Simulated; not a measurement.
# Bilayer T-CdBr2: surface electronic structure, part 2 of 3

Aim: the bands that angle-resolved photoemission would see on bilayer T-CdBr2, and the vacuum level.

DFT, PBEsol, plane-wave PAW, default files, scalar-relativistic (the session's first sound run).

So far, gap on the k-mesh (eV): step 2 (relaxation) 3.07.

**3. Layer-resolved bands, DOS and potential (continued)**

A(k,E), total over k along the path and E. Zero: valence-band maximum.

Ten even steps from '_' (0.0 eV⁻¹) to '@' (7.9 eV⁻¹), each cell a mean:
```
________________::::__________..----::::::::::::::::..______
__________________..--::..::--::______............__________
______________________..::..________________________________
----------------::..__________....::--....________....------
________________..::::......::::::....::::--::::::::..______
____________________..........________________..____________
____________________________________________________________
____________________________________________________________
____________________________________________________________
____________________________________________________________
______________________......________________________________
--------------==**##%%@@@@@@%%##++++++++++++++++++====------
++========++##****##%%%%####%%@@%%**==::::::::::::--======++
____..--==--::==**==::::::::::--====++**++++++++==--::..____
======----==++==..______________..----::::::::::--==++++====
####++++==::..______________________..--::..________..--**##
____________....::::::::::::::::::....__..::--------::..____
------------::::..................::::----------------------
____________________________________________________________
____________________________________________________________
____________________________________________________________
____________________________________________________________
```
Columns: k along the path (Å⁻¹) from 0 to 2.51; rows upwards: E (eV) from -6.14 to 6.40.

A(k,E), top over k along the path and E. Zero: valence-band maximum.

Ten even steps from '_' (0.01 eV⁻¹) to '@' (2.37 eV⁻¹), each cell a mean:
```
________________::::__________..------::::::::::::::..______
__________________..--::..::--::______............__________
______________________..::..________________________________
==============--::..__________..::----::..________..::--====
________________..::::::::::::::::....::::--------::::______
____________________..::..::..______________....____________
____________________________________________________________
____________________________________________________________
____________________________________________________________
____________________________________________________________
______________________......________________________________
--------------==++##%%@@@@@@%%**++++++++++++++++++====------
++++====++**####**##%%##****%%@@%%**==--::::::::::--======++
____..--==----==**==::::::::::--==++++**++++++++==--::..____
======----++++--________________..::--::::::::::--==++++====
####**++==::________________________..--::..______....--**##
____________....::::::::::::::::::....__..::--------::..____
--------------::::................::------------------------
____________________________________________________________
____________________________________________________________
____________________________________________________________
____________________________________________________________
```
Columns: k along the path (Å⁻¹) from 0 to 2.51; rows upwards: E (eV) from -6.14 to 6.40.

A(k,E), middle over k along the path and E. Zero: valence-band maximum.

Values in eV⁻¹, 12 rows by 16 columns, each cell a mean:
```
0.03 0.03 0.03 0.06 0.43 0.64 0.16 0.43 0.68 0.55 0.53 0.57 0.59 0.42 0.07 0.03
0.45 0.38 0.38 0.40 0.17 0.15 0.62 0.35 0.09 0.16 0.10 0.05 0.05 0.06 0.23 0.43
0.11 0.19 0.20 0.19 0.45 0.51 0.31 0.41 0.53 0.47 0.49 0.53 0.54 0.51 0.33 0.12
0.01 0.01 0.02 0.02 0.02 0.09 0.30 0.20 0.03 0.02 0.02 0.03 0.04 0.03 0.02 0.01
0.02 0.02 0.02 0.02 0.03 0.03 0.04 0.03 0.03 0.02 0.02 0.02 0.02 0.02 0.02 0.02
0.05 0.06 0.09 0.10 0.12 0.17 0.25 0.21 0.16 0.14 0.12 0.11 0.11 0.09 0.06 0.05
1.37 1.33 1.35 1.75 2.17 2.93 3.32 3.20 2.56 1.70 1.40 1.37 1.36 1.37 1.36 1.37
0.53 0.91 1.18 1.34 1.51 0.84 0.46 0.57 1.17 1.61 1.46 1.46 1.46 1.39 0.94 0.49
1.65 1.33 1.12 0.62 0.13 0.13 0.14 0.13 0.12 0.40 0.78 0.66 0.46 0.59 1.23 1.67
0.70 0.70 0.65 0.60 0.56 0.51 0.49 0.50 0.54 0.59 0.64 0.76 0.95 0.87 0.72 0.70
0.04 0.04 0.03 0.03 0.02 0.02 0.02 0.02 0.02 0.02 0.03 0.04 0.05 0.05 0.05 0.04
0.01 0.01 0.01 0.01 0.01 0.01 0.01 0.01 0.01 0.01 0.01 0.01 0.01 0.01 0.01 0.01
```
Columns: k along the path (Å⁻¹) from 0 to 2.51; rows upwards: E (eV) from -6.14 to 6.40.

Peaks of A(k,E) at the labelled points: for each region the eleven nearest the zero at most, each over 6 % of that point's highest, and the highest may be left out; weight and spread sum the levels within three half widths or 0.3 eV, so near peaks share levels. Peaks of the spectral function, the first 40 of 75 rows:

```csv
point,weight on,E (eV),A (1/eV),weight near the peak,rms spread of levels (eV)
K,total,-3.64,7.949,2,0
K,total,-2.42,10.97,4,0.09
K,total,-2.28,6.73,6,0.202
K,total,-2,8.747,3,0.12
K,total,-0.5,10.51,4,0.084
K,total,4.48,7.968,2,0
K,top,-3.64,2.452,0.617,0
K,top,-2.42,3.611,1.206,0.082
K,top,-2,2.717,0.889,0.117
K,top,-0.5,2.986,1.218,0.089
K,top,4.48,2.776,0.697,0
K,middle,-3.64,3.041,0.765,0
K,middle,-2.46,3.871,1.587,0.1
K,middle,-2.26,2.797,2.338,0.205
K,middle,-2,3.311,1.22,0.124
K,middle,-0.5,4.535,1.562,0.074
K,middle,4.48,2.412,0.605,0
Γ,total,-3.44,4.172,1,0
Γ,total,-3.06,4.157,1,0
Γ,total,-1.22,4.323,1,0
Γ,total,-0.48,15.32,5,0.055
Γ,total,-0.04,13.27,4,0.041
Γ,total,3.06,4.013,1,0
Γ,total,3.8,4.072,1,0
Γ,total,5.22,7.43,2,0.021
Γ,top,-3.44,1.285,0.305,0
Γ,top,-3.06,1.548,0.376,0
Γ,top,-1.22,1.382,0.324,0
Γ,top,-0.48,4.211,1.282,0.052
Γ,top,-0.06,4.14,1.233,0.04
Γ,top,3.06,1.308,0.326,0
Γ,top,3.8,1.444,0.356,0
Γ,top,5.24,2.132,0.572,0.021
Γ,middle,-3.44,1.598,0.388,0
Γ,middle,-3.06,1.059,0.247,0
Γ,middle,-1.22,1.558,0.351,0
Γ,middle,-0.56,6.748,2.433,0.056
Γ,middle,-0.48,6.892,2.433,0.056
Γ,middle,-0.02,5.269,1.533,0.04
Γ,middle,3.06,1.391,0.347,0
```

The DOS has structure finer than the step of the table below, so its rows give means over 1 eV, whole bins alone (the curve runs from -15.7 to 7.79 eV). Peaks (eV: height): total -13.3: 23.2, -6.6: 45.3, -3.5: 7.98, -0.1: 12.7; Br 4p -3.5: 5.06, -1.4: 7.86, -0.1: 12.0, 4.3: 2.43; Cd 4d -6.6: 44.0; Cd 5s -13.6: 0.584, -3.5: 2.34, 4.3: 4.01; Cd 5p* 6.6: 4.16, 7.0: 6.15.

* holds the states left over by the projection beside any projected weight of its own. DOS against E, zero at the valence-band maximum; means over each step; values in states/eV/cell:

```csv
E (eV),total,Br 4p,Cd 4d,Cd 5s,Cd 5p*,Br 4s
-15,0,0,0,0,0,0
-14,1.98,0.0134,0.0118,0.224,3.7e-4,1.73
-13,6.02,0.0255,0.126,0.0923,0.00118,5.76
-12,0,0,0,0,0,0
-11,0,0,0,0,0,0
-10,0,0,0,0,0,0
-9,0,0,0,0,0,0
-8,0,0,0,0,0,0
-7,18.3,0.594,17.5,0.0201,0.0174,0.115
-6,1.72,0.0236,1.68,9.6e-4,8.2e-4,0.0154
-5,0,0,0,0,0,0
-4,2.19,1.40,0.0657,0.660,0.0108,0.0577
-3,3.71,2.95,0.0751,0.484,0.0735,0.123
-2,5.13,4.84,0.0831,0.0265,0.163,0.0165
-1,7.19,6.87,0.157,0.0186,0.134,0.0131
0,5.78,5.49,0.251,0.00303,0.0323,0.00323
1,0,0,0,0,0,0
2,0,0,0,0,0,0
3,0.108,0.0304,9.8e-5,0.0608,0.00484,0.0122
4,3.48,1.15,0.00244,1.94,0.268,0.120
5,0.505,0.143,2.1e-4,0.231,0.123,0.00784
6,1.97,0.0443,3.3e-4,0.0279,1.90,0.00477
7,3.68,0.0840,6.6e-4,0.0279,3.56,0.00384
```

Sums over each group's atoms; a table of it gives point samples, which can step over narrow peaks. DOS of the group against E, zero at the valence-band maximum; 7 of 10 lines; values in states/eV:

```csv
E (eV),other layers: Br 4p,layer 2: Cd 4d,other layers: Cd 4d,layer 1: Br 4p,layer 3: Br 4p,layer 2: Cd 5s,other layers: Cd 5s
-14,0.00193,3.1e-4,3.1e-4,9.2e-4,0.00101,0.0662,0.0662
-12,0,0,0,0,0,0,0
-10,0,0,0,0,0,0,0
-8,0,0,0,0,0,0,0
-6,0,2.8e-5,2.8e-5,0,0,0,0
-4,0.183,0.0110,0.0110,0.0712,0.112,0.0847,0.0847
-2,2.24,0.0416,0.0416,1.10,1.14,0.0148,0.0148
0,3.47,0.160,0.160,1.57,1.90,9.1e-4,9.1e-4
2,0,0,0,0,0,0,0
4,0.534,0.00134,0.00134,0.266,0.268,0.920,0.920
6,0.0289,2.3e-4,2.3e-4,0.0167,0.0122,0.0188,0.0188
```

Simulated valence spectra by photon energy, shown to 13 eV, since a deeper line would dwarf them at some energies; the 100 % can be that line's tail at the edge; this run's widths, added to any smearing of the DOS itself: Gaussian 0.45 eV, Lorentzian 0.2 eV. The intensity by binding energy, zero at the valence-band maximum; values in % of the maximum within 13 eV:

```csv
binding energy (eV),21.2 eV,100 eV,1486.7 eV,9251.7 eV
-1.0,2.72,0.473,0.415,1.06
-0.5,9.10,1.48,1.31,3.40
0.0,64.9,10.3,9.07,23.8
0.5,98.4,15.7,13.5,35.8
1.0,72.1,11.2,9.54,26.1
1.5,75.4,11.5,9.85,27.6
2.0,55.1,8.51,7.36,20.5
2.5,41.2,6.49,5.65,15.8
3.0,31.0,5.54,4.67,15.3
3.5,38.0,8.14,6.65,26.0
4.0,13.1,2.97,2.52,8.80
4.5,2.72,0.992,0.917,1.89
5.0,1.94,1.17,1.13,1.59
5.5,2.52,2.19,2.17,2.47
6.0,8.40,9.12,9.10,9.31
6.5,67.4,76.3,76.3,76.3
7.0,58.5,63.8,63.8,64.0
7.5,6.85,7.28,7.26,7.44
8.0,1.89,1.92,1.90,2.10
8.5,0.986,0.965,0.943,1.16
9.0,0.633,0.608,0.582,0.833
9.5,0.452,0.440,0.408,0.711
10.0,0.345,0.357,0.316,0.699
10.5,0.275,0.324,0.269,0.782
11.0,0.226,0.336,0.256,0.996
11.5,-,0.415,0.287,1.47
12.0,-,0.661,0.412,2.69
12.5,-,1.77,1.01,7.81
```

Maxima picked by a test of local sharpness, so broad peaks and shoulders can be missing; peaks within 0.45 eV of a curve's cut are left out. Valence peaks, by row:

```csv
photon energy (eV),binding energy (eV),height (% of the maximum within 13 eV),main shell,its share (%)
21.2,6.738,89.69,Cd 4d,89.9
21.2,3.488,38.28,Br 4p,98.13
21.2,1.438,75.68,Br 4p,99.35
21.2,0.3877,100,Br 4p,98.68
100,13.34,35.81,Br 4s,96.81
100,6.738,100,Cd 4d,98.04
100,3.488,8.189,Br 4p,65.54
100,1.438,11.54,Br 4p,94.63
100,0.3877,15.95,Br 4p,89.87
1487,13.34,19.89,Br 4s,94.72
1487,6.738,100,Cd 4d,98.51
1487,3.488,6.687,Br 4p,69.91
1487,1.438,9.882,Br 4p,94.14
1487,0.3877,13.81,Br 4p,88.38
9252,13.34,166.4,Br 4s,98.44
9252,6.738,100,Cd 4d,93.59
9252,3.488,26.21,Br 4p,50.65
9252,1.488,27.66,Br 4p,95.32
9252,0.3877,36.43,Br 4p,95.02
```

The planar mean, electrostatic potential oscillates, so the rows of the table below give means over windows of 1 Å about each position, cut where the curve ends. Its maxima inside the range that stand out by 2 % of the span (Å: eV): 8.4: -1.22, 9.9: -1.30, 12.2: 6.41, 14.5: -1.30, 16.0: -1.22. Its minima: 7.6: -6.45, 9.2: -3.05, 10.7: -6.54, 13.7: -6.54, 15.1: -3.05, 16.8: -6.45.

From the valence-band maximum. Table of planar mean, electrostatic potential by z; means over each step:

```csv
z (Å),"planar mean, electrostatic potential (eV)"
0,7.14
1,7.14
2,7.14
3,7.14
4,7.14
5,7.12
6,6.74
7,0.119
8,-4.07
9,-2.45
10,-2.93
11,-2.98
12,5.86
13,0.842
14,-4.46
15,-2.41
16,-2.58
17,-3.53
18,5.94
19,7.09
20,7.14
21,7.14
22,7.14
23,7.14
24,7.14
```

The intensity has structure finer than the step of the table below, so its rows give means over 1 eV, whole bins alone (the curve runs from -15.7 to 1.39 eV). Peaks (eV: height): Br K-beta valence -1.0: 100.0; Br K-beta valence, E along x -1.1: 98.7; Br K-beta valence, E along y -1.1: 98.7; Br K-beta valence, E along z -0.8: 104; Br L3-N1 -13.4: 99.6.

Shapes are the site's partial DOS without matrix elements, which overweights lines from ligand s bands. Intensity against emission energy less the core level's binding energy, zero at the valence-band maximum; means over each step; values in % of the unpolarised maximum:

```csv
emission energy less the core level's binding energy (eV),Br K-beta valence,"Br K-beta valence, E along x","Br K-beta valence, E along y","Br K-beta valence, E along z",Br L3-N1
-15,1.48,1.44,1.44,1.56,13.1
-14,1.83,1.74,1.74,2.00,56.1
-13,2.16,2.07,2.07,2.33,72.0
-12,2.48,2.44,2.44,2.54,17.2
-11,3.01,3.02,3.02,3.00,5.85
-10,3.88,3.92,3.92,3.79,2.94
-9,5.33,5.43,5.43,5.13,1.84
-8,7.99,8.21,8.21,7.56,1.50
-7,12.0,12.4,12.4,11.4,2.20
-6,15.7,16.0,16.0,15.1,1.62
-5,23.6,24.1,24.1,22.7,1.00
-4,41.8,42.6,42.6,40.3,1.85
-3,65.4,66.6,66.6,63.0,2.13
-2,87.8,89.0,89.0,85.4,0.961
-1,98.5,97.0,97.0,102,0.611
0,78.4,75.6,75.6,84.1,0.370
```

Shapes are the site's partial DOS without matrix elements, which overweights lines from ligand s bands. Emission peaks, by row:

```csv
line,energy (eV),height (%)
Br K-beta valence,-1.038,100
"Br K-beta valence, E along x",-1.138,98.74
"Br K-beta valence, E along y",-1.138,98.74
"Br K-beta valence, E along z",-0.8377,103.6
Br L3-N1,-13.39,100
```

The broadened DOS, unweighted empty DOS by E, zero at the valence-band maximum; read off at these points:

```csv
E (eV),"broadened DOS, unweighted empty DOS (states/eV/cell)"
-0.96,0
-0.76,0
-0.56,0
-0.26,0
-0.06,0
0.04,0
0.14,0
0.34,0
0.64,0
0.84,0
1.04,0
1.24,0
1.44,0
1.74,0
1.94,0
2.14,6.6e-6
2.34,1.6e-4
2.54,0.00194
2.84,0.0276
3.04,0.0942
3.24,0.243
3.44,0.556
3.74,1.68
3.94,3.00
4.14,4.44
4.24,4.82
4.34,4.73
4.54,3.18
4.84,0.647
5.04,0.168
5.24,0.212
5.44,0.455
5.64,0.906
5.94,2.02
6.14,2.51
6.34,2.80
6.54,3.16
6.84,3.78
7.04,3.97
7.24,3.78
```

Recipe: projected DOS times atomic cross section and asymmetry factor (linear light, 54.7° from the polarisation), occupied states only, Fermi edge at 20 K, a Lorentzian width of 0.2 eV growing by 0 eV per eV of binding energy, and a resolution of 0.45 eV. Each atom is damped by exp[−depth/(λ cos θ)], θ = 45° from the normal, λ from the universal curve. Curves are cut 10 eV under the photon energy, above any shell that the free atom's threshold puts out of reach, or at the lower edge of the window: 11.2 eV at 21.2 eV, 15.7 eV at 100 eV, 15.7 eV at 1486.7 eV and 15.7 eV at 9251.7 eV. A star in tables and legends marks shells that hold the states left over by the projection (0.8 % of the filled ones), a stand-in for orbitals that the files don't project on. Matrix elements of the solid and inelastic losses aren't modelled, nor non-dipole terms, which matter above 3 keV.

How the area divides among the shells (%):

```csv
shell,21.2 eV,100 eV,1486.7 eV,9251.7 eV
Br 4s,0.0,19.5,12.2,43.9
Br 4p,78.9,24.4,23.9,28.1
Cd 5s,0.0,1.0,0.7,3.1
Cd 4d,21.0,55.0,63.1,24.8
```

Cross sections used, in Mb an electron:

```csv
shell,21.2 eV,100 eV,1486.7 eV,9251.7 eV
Br 4s,-,0.072,0.0013,2.9e-5
Br 4p,3.2,0.032,8.7e-4,6.5e-6
Cd 5s,0.0084,0.020,3.6e-4,1.0e-5
Cd 4d,0.96,0.086,0.0026,6.4e-6
```

Regions along c: top from 14.4 to 20.8 Å, middle from 9.9 to 14.4 Å.

States with weight above 0.08 nearest the zero at K of the zone, within the window kept, -3.8 to 6.4 eV (levels that the program groups as degenerate share a row):

```csv
E (eV),"weight, total","weight, top","weight, middle"
-3.63,2.00,0.62,0.77
-2.50,1.00,0.21,0.57
-2.42,2.00,0.73,0.54
-2.25,1.00,0.27,0.47
-2.00,2.00,0.62,0.75
-0.62,1.00,0.36,0.27
-0.50,2.00,0.53,0.94
-0.38,1.00,0.32,0.35
4.49,2.00,0.70,0.60
```

States with weight above 0.08 nearest the zero at Γ of the zone, within the window kept, -3.8 to 6.4 eV (levels that the program groups as degenerate share a row):

```csv
E (eV),"weight, total","weight, top","weight, middle"
-3.44,1.00,0.30,0.39
-3.05,1.00,0.38,0.25
-1.22,1.00,0.32,0.35
-0.58,2.00,0.41,1.19
-0.47,2.00,0.58,0.84
-0.46,1.00,0.30,0.41
-0.08,2.00,0.70,0.60
0.00,2.00,0.53,0.94
3.07,1.00,0.33,0.35
3.80,1.00,0.36,0.29
```

States with weight above 0.08 nearest the zero at M of the zone, within the window kept, -3.8 to 6.4 eV (levels that the program groups as degenerate share a row):

```csv
E (eV),"weight, total","weight, top","weight, middle"
-3.11,1.00,0.29,0.42
-2.90,1.00,0.33,0.34
-1.67,1.00,0.34,0.33
-1.57,1.00,0.25,0.50
-1.43,1.00,0.31,0.39
-1.40,1.00,0.28,0.45
-0.60,1.00,0.35,0.31
-0.28,1.00,0.31,0.37
-0.12,1.00,0.30,0.40
-0.09,1.00,0.26,0.47
```

The largest force component on a free atom is 0.061 eV/Å. The relaxation held a dispersion term that this run leaves out, so the two needn't agree; the term doesn't enter the levels.

Cost of the run (SCF, states at listed k-points, fields at the nuclei and DOS, PBEsol, CdBr2, 6 atoms, k-mesh 12×12×1, cutoff 420 eV): 15 s of wall time on 4 threads of Arm Neoverse V1, shared host.

(Continued in part 3 of 3.)

[Logs are printed without paths, hosts, clocks, repeated set-up lines and the standing remarks that a program may print on its own settings, such as how far it seeks lower states.]

[Hosts, paths, dates, database ids (printed as entryN), source tags and the programs' standing remarks are cut or masked in the printed files.]

[Maps of the electrostatic potential energy from the program leave out the sawtooth potential of an applied field or a dipole correction, so their vacuum need not be flat; work functions include it.]
